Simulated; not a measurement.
# Squeezing and shearing amorphous Si0.9Ge0.1 (71 atoms)

How stiff is amorphous Si0.9Ge0.1 (71 atoms), and how do its levels respond to strain?

Method: Kohn-Sham DFT, PBE, PAW (set soft_2), plane waves.

## (1) Starting point

The cell holds 71 atoms: 64 Si and 7 Ge. Its edges and angles: a = 11.462 Å, b = 11.462 Å, c = 11.462 Å, α = 90.0°, β = 90.0°, γ = 90.0°. 71 atoms (64 Si, 7 Ge) placed at random at 2.54 g/cm³, melted at 3500 K for 10 ps at fixed volume with the Tersoff potential (Tersoff, Phys. Rev. B 39, 5566 (1989)). Quenched from 3500 K to 300 K at 100 K/ps and fixed volume, held 5 ps.

Limits known from the start: The quench rate of 100 K/ps far exceeds what a furnace or splat quench reaches, so expect more defects and frozen-in strain than in a real sample. The starting topology of bonds comes from the classical model, and needn't be the one that DFT or experiment would give. The Brillouin zone is sampled at Γ only.

## (2) Single point at the start

The forces at the start show how far the geometry lies from a minimum of this functional.

Contents of input.yaml:

```yaml
crystal:
  lattice:
    - [11.4616, 0.0, 0.0]
    - [0.0, 11.4616, 0.0]
    - [0.0, 0.0, 11.4616]
  atoms:
    - { symbol: Si, position: [0.02413, 0.66637, 0.88462] }
    - { symbol: Si, position: [0.488, 0.76185, 0.5122] }
    - { symbol: Si, position: [0.06681, 0.3376, 0.22424] }
    - { symbol: Si, position: [0.59847, 0.56246, 0.91641] }
    - { symbol: Si, position: [0.74813, 0.54738, 0.51892] }
    - { symbol: Si, position: [0.50182, 0.79284, 0.11775] }
    - { symbol: Si, position: [0.58356, 0.97429, 0.04151] }
    - { symbol: Si, position: [0.32502, 0.61986, 0.48732] }
    - { symbol: Si, position: [0.26723, 0.47708, 0.99737] }
    - { symbol: Si, position: [0.48601, 0.50874, 0.26478] }
    - { symbol: Si, position: [0.90057, 0.92195, 0.64656] }
    - { symbol: Si, position: [0.25348, 0.24321, 0.2428] }
    - { symbol: Si, position: [0.19792, 0.09512, 0.08873] }
    - { symbol: Si, position: [0.05341, 0.1305, 0.43326] }
    - { symbol: Si, position: [0.6916, 0.24231, 0.92965] }
    - { symbol: Si, position: [0.8128, 0.83435, 0.17186] }
    - { symbol: Si, position: [0.43303, 0.21406, 0.50356] }
    - { symbol: Si, position: [0.5795, 0.4439, 0.43808] }
    - { symbol: Si, position: [0.1329, 0.93996, 0.41804] }
    - { symbol: Si, position: [0.50971, 0.25565, 0.01926] }
    - { symbol: Si, position: [0.95361, 0.125, 0.61986] }
    - { symbol: Si, position: [0.11538, 0.94209, 0.82281] }
    - { symbol: Si, position: [0.04635, 0.20769, 0.97777] }
    - { symbol: Si, position: [0.85556, 0.16008, 0.04111] }
    - { symbol: Si, position: [0.28996, 0.60323, 0.28233] }
    - { symbol: Si, position: [0.33812, 0.36042, 0.74148] }
    - { symbol: Si, position: [0.79985, 0.9594, 0.00419] }
    - { symbol: Si, position: [0.61146, 0.60331, 0.12818] }
    - { symbol: Si, position: [0.90804, 0.62165, 0.37989] }
    - { symbol: Si, position: [0.31869, 0.92636, 0.31788] }
    - { symbol: Si, position: [0.39949, 0.11684, 0.30732] }
    - { symbol: Si, position: [0.09366, 0.51606, 0.33021] }
    - { symbol: Si, position: [0.40291, 0.42493, 0.54759] }
    - { symbol: Si, position: [0.50974, 0.84914, 0.32957] }
    - { symbol: Si, position: [0.07499, 0.40776, 0.02847] }
    - { symbol: Si, position: [0.46764, 0.09262, 0.66808] }
    - { symbol: Si, position: [0.7593, 0.43876, 0.90052] }
    - { symbol: Si, position: [0.91229, 0.53365, 0.00612] }
    - { symbol: Si, position: [0.08934, 0.15295, 0.78315] }
    - { symbol: Si, position: [0.75948, 0.94806, 0.79657] }
    - { symbol: Si, position: [0.80118, 0.43956, 0.69748] }
    - { symbol: Si, position: [0.72097, 0.13683, 0.32526] }
    - { symbol: Si, position: [0.4397, 0.42503, 0.89832] }
    - { symbol: Si, position: [0.03262, 0.61541, 0.56443] }
    - { symbol: Si, position: [0.56229, 0.12713, 0.1906] }
    - { symbol: Si, position: [0.17421, 0.45536, 0.52194] }
    - { symbol: Si, position: [0.45833, 0.74059, 0.91165] }
    - { symbol: Si, position: [0.38011, 0.07026, 0.97502] }
    - { symbol: Si, position: [0.05592, 0.78681, 0.69039] }
    - { symbol: Si, position: [0.66688, 0.71968, 0.58959] }
    - { symbol: Si, position: [0.28739, 0.7777, 0.17053] }
    - { symbol: Si, position: [0.81574, 0.61433, 0.17835] }
    - { symbol: Si, position: [0.22566, 0.25435, 0.45835] }
    - { symbol: Si, position: [0.11467, 0.90183, 0.15317] }
    - { symbol: Si, position: [0.12996, 0.36173, 0.73074] }
    - { symbol: Si, position: [0.66969, 0.12026, 0.74723] }
    - { symbol: Si, position: [0.22115, 0.80427, 0.56489] }
    - { symbol: Si, position: [0.31216, 0.16279, 0.79408] }
    - { symbol: Si, position: [0.78488, 0.24162, 0.63516] }
    - { symbol: Si, position: [0.64734, 0.24966, 0.47364] }
    - { symbol: Si, position: [0.99266, 0.50774, 0.73119] }
    - { symbol: Si, position: [0.82649, 0.81668, 0.48369] }
    - { symbol: Si, position: [0.98631, 0.83012, 0.30818] }
    - { symbol: Si, position: [0.6553, 0.7524, 0.79731] }
    - { symbol: Ge, position: [0.39022, 0.89566, 0.65502] }
    - { symbol: Ge, position: [0.2324, 0.68851, 0.97519] }
    - { symbol: Ge, position: [0.99556, 0.86913, 0.97766] }
    - { symbol: Ge, position: [0.31004, 0.88157, 0.86225] }
    - { symbol: Ge, position: [0.91511, 0.18644, 0.2588] }
    - { symbol: Ge, position: [0.38195, 0.36698, 0.15006] }
    - { symbol: Ge, position: [0.70972, 0.92377, 0.34] }
kpoints:
  mp_grid: { grid: [1, 1, 1] }
hamiltonian:
  xc: pbe
scf:
  occupations: { method: gaussian, width: 0.025 }
output:
  forces: true
```

Command:

```sh
> dft run input.yaml --threads 4 --pin off --max-ram 8192MiB --backend cpu --events-out ev --progress --plain --runs-dir out
```

Numbers of over 12 decimals in the logs are rounded to 6 here.

The log of the run:

```text
Engine: dft, aarch64-unknown-linux-gnu
Pseudopotentials: kind: paw
Pseudopotential: Si, paw, valence charge 4, recommended cutoff 420 eV (normal), Si.paw
Pseudopotential: Ge, paw, valence charge 14, recommended cutoff 420 eV (normal), Ge.paw
[... 5 lines on functional and potentials left out ...]
Crystal: 71 atoms, lattice volume = 1505.691 Å³
Basis set: ecut = 420 eV, 29423 PW (Γ), exchange–correlation on 160×160×160 points (8 copies of the dense FFT grid, shifted against one another)
Bands: 248, of which v1, the nominal top of the filled ones, is band 177 counted from 1 (176 counted from 0)
Symmetry: 1 space group operations
Space group: P1 (ITA 1), of the structure as read, at distance tolerance 1.1e-4 Å
k-points: 1
[... 5 lines on functional and potentials left out ...]
Initial density: superposition of atomic densities (neutral atoms: chi_scale 0, normalization atom), corrected by the library's trained network
Initial wavefunctions: pseudopotential atomic-orbital guess
Functional: x = pbe(κ = 0.804, μ = 0.219515), c = pbe(β = 0.066725)
SCF iter   1: F=—  HF=-70727.900464 eV  |F-HF|=—  |Δ(HF+E_count)|=         —  Δρ=4.95e-3  dr2=1.17e0  ethr=1.77e-3  ⟨swp⟩=6.0  Hψ=1089  notcnv=0  defer=28
preconditioner: auto → LDOS  [insulator: Δε(μ)=0.075 eV  Ē_g=7.316 eV  σ=0.025 eV  W_gap=0.97  n_scr=250 (ndim 8)  ℏωp=16.1 eV  f_vac=0.011  D(μ)=9.75/eV (n_scr^D=26)  ε∞_Penn≈5.9  β→1.0]
SCF iter   2: F=—  HF=-70727.786911 eV  |F-HF|=—  |Δ(HF+E_count)|=   1.14e-1  Δρ=2.80e-3  dr2=5.50e-1  ethr=3.30e-4  ⟨swp⟩=4.0  Hψ=437  notcnv=0  defer=65
SCF iter   3: F=—  HF=-70727.712221 eV  |F-HF|=—  |Δ(HF+E_count)|=   7.47e-2  Δρ=7.71e-4  dr2=2.98e-2  ethr=1.55e-4  ⟨swp⟩=3.0  Hψ=287  notcnv=0  defer=22
automatic band count: iteration 3 solves 205 bands in place of 248: the levels show a gap, and the empty bands left out lie too high to hold charge; the band table lists the bands solved (type scf.n_extra_bands for more)
SCF iter   4: F=—  HF=-70727.709614 eV  |F-HF|=—  |Δ(HF+E_count)|=   2.61e-3  Δρ=2.51e-4  dr2=2.84e-3  ethr=8.42e-6  ⟨swp⟩=2.0  Hψ=311  notcnv=0  defer=22
SCF iter   5: F=—  HF=-70727.709460 eV  |F-HF|=—  |Δ(HF+E_count)|=   1.54e-4  Δρ=1.05e-4  dr2=4.48e-4  ethr=8.03e-7  ⟨swp⟩=2.0  Hψ=351  notcnv=0  defer=22
SCF iter   6: F=—  HF=-70727.709377 eV  |F-HF|=—  |Δ(HF+E_count)|=   8.33e-5  Δρ=4.56e-5  dr2=9.75e-5  ethr=1.27e-7  ⟨swp⟩=2.0  Hψ=355  notcnv=0  defer=22
SCF iter   7: F=—  HF=-70727.709346 eV  |F-HF|=—  |Δ(HF+E_count)|=   3.08e-5  Δρ=2.03e-5  dr2=1.68e-5  ethr=2.75e-8  ⟨swp⟩=2.0  Hψ=382  notcnv=0  defer=22
SCF iter   8: F=—  HF=-70727.709345 eV  |F-HF|=—  |Δ(HF+E_count)|=   1.62e-6  Δρ=8.42e-6  dr2=2.82e-6  ethr=4.73e-9  ⟨swp⟩=2.0  Hψ=361  notcnv=0  defer=22
SCF iter   9: F=—  HF=-70727.709344 eV  |F-HF|=—  |Δ(HF+E_count)|=   1.56e-7  Δρ=3.40e-6  dr2=5.14e-7  ethr=7.97e-10  ⟨swp⟩=2.0  Hψ=360  notcnv=0  defer=22
SCF iter  10: F=—  HF=-70727.709344 eV  |F-HF|=—  |Δ(HF+E_count)|=   3.29e-8  Δρ=1.58e-6  dr2=1.06e-7  ethr=2.82e-11  ⟨swp⟩=5.0  Hψ=712  notcnv=0
SCF iter  11: F=-70727.709344 eV  HF=-70727.709344 eV  |F-HF|=2.12e-8  |Δ(HF+E_count)|=   6.36e-9  Δρ=7.85e-7  dr2=2.87e-8  ethr=2.82e-11  ⟨swp⟩=4.0  Hψ=590  notcnv=0
SCF 1 converged in 11 iterations: F = -70727.709344 eV  dr2 = 2.87e-8
  greatest PAW one-centre occupation: 0.998 electrons in one spin orbital (limit 2), on the Ge atom at site 69 (counted from 0), in its partial waves of l = 2
SCF converged after 11 iterations
Free energy (F): -70727.709344 eV
Harris-Foulkes:  -70727.709344 eV  (|F-HF|=2.12e-8)
Internal energy: -70727.695126 eV  (E = F + TS)
E sigma→0 (E₀):  -70727.702235 eV
Entropy (-TS):   -0.014219 eV (-0.200 meV/atom)
Fermi energy:    6.162961 eV
--- Per-component energies (eV) ---
  E_band       = -970.192971
  E_kinetic    = 3297.766739
  E_local      = -25950.580485  (includes V_loc(G=0)·N_el)
  E_nonlocal   = 4567.202661
  E_hartree    = 11421.352018
  E_xc         = -4036.546536
  E_vxc        = -3409.967288  (∫ρ·V_xc dr)
  E_paw        = -46930.519051  (= ΣΔE_a)
  E_vpaw       = -2317.319046  (= ΣTr[D̂ρ^β])
  E_aug_tail   = 0.002594  (compensation charges beyond the density's cutoff)
  E_ewald      = -13096.373065
  E_smearing   = -0.014219  (= −TS)
  E_closure    = -0.000000  (closes the sum)
  Σ components = -70727.709344   (vs F -70727.709344, Δ=0.00e0)
--- Forces (eV/Å), atoms counted from 1 ---
  atom   1  Si     0.15711588     0.19607587    -0.36391586
  atom   2  Si    -0.39082769    -0.33741081     0.00182232
  atom   3  Si    -0.08283701     0.75398176     0.04444063
  atom   4  Si    -0.56564069     0.30702443     0.56348380
  atom   5  Si    -0.30684690    -0.55681783     0.06087326
  atom   6  Si    -0.01238891    -0.21683640     0.31897993
  atom   7  Si    -0.99189716     0.06553666     0.52661780
  atom   8  Si    -0.19628609     1.50067328     0.42551937
  atom   9  Si     0.10568532     0.24059577     0.78037395
  atom  10  Si    -0.40341216     0.06174600    -0.41437979
  atom  11  Si     0.22725071     0.00533746    -0.20857195
  atom  12  Si    -1.54938842    -0.24669594     0.09729481
  atom  13  Si    -0.02413027     0.00685629     0.24786818
  atom  14  Si     0.09981350     0.10287704     0.13197957
[...]
atom  70  Ge     0.30419148     0.78213858    -0.46680953
  atom  71  Ge     0.08594416    -0.21990972    -0.32856519
  max |Σ_I F_I| component: 9.60e-6 eV/Å
```

The job ended after 10 s (4 threads of Arm Neoverse V1, shared host; peak memory 1.5 GiB; 39 s of CPU time).

The r.m.s. force at the start is 0.46 eV/Å.

[end of part 1 of 4]

[Logs are printed without paths, hosts, clocks, repeated set-up lines and the standing remarks that a program may print on its own settings, such as how far it seeks lower states.]

[Hosts, paths, dates, database ids (printed as entryN), source tags and the programs' standing remarks are cut or masked in the printed files.]
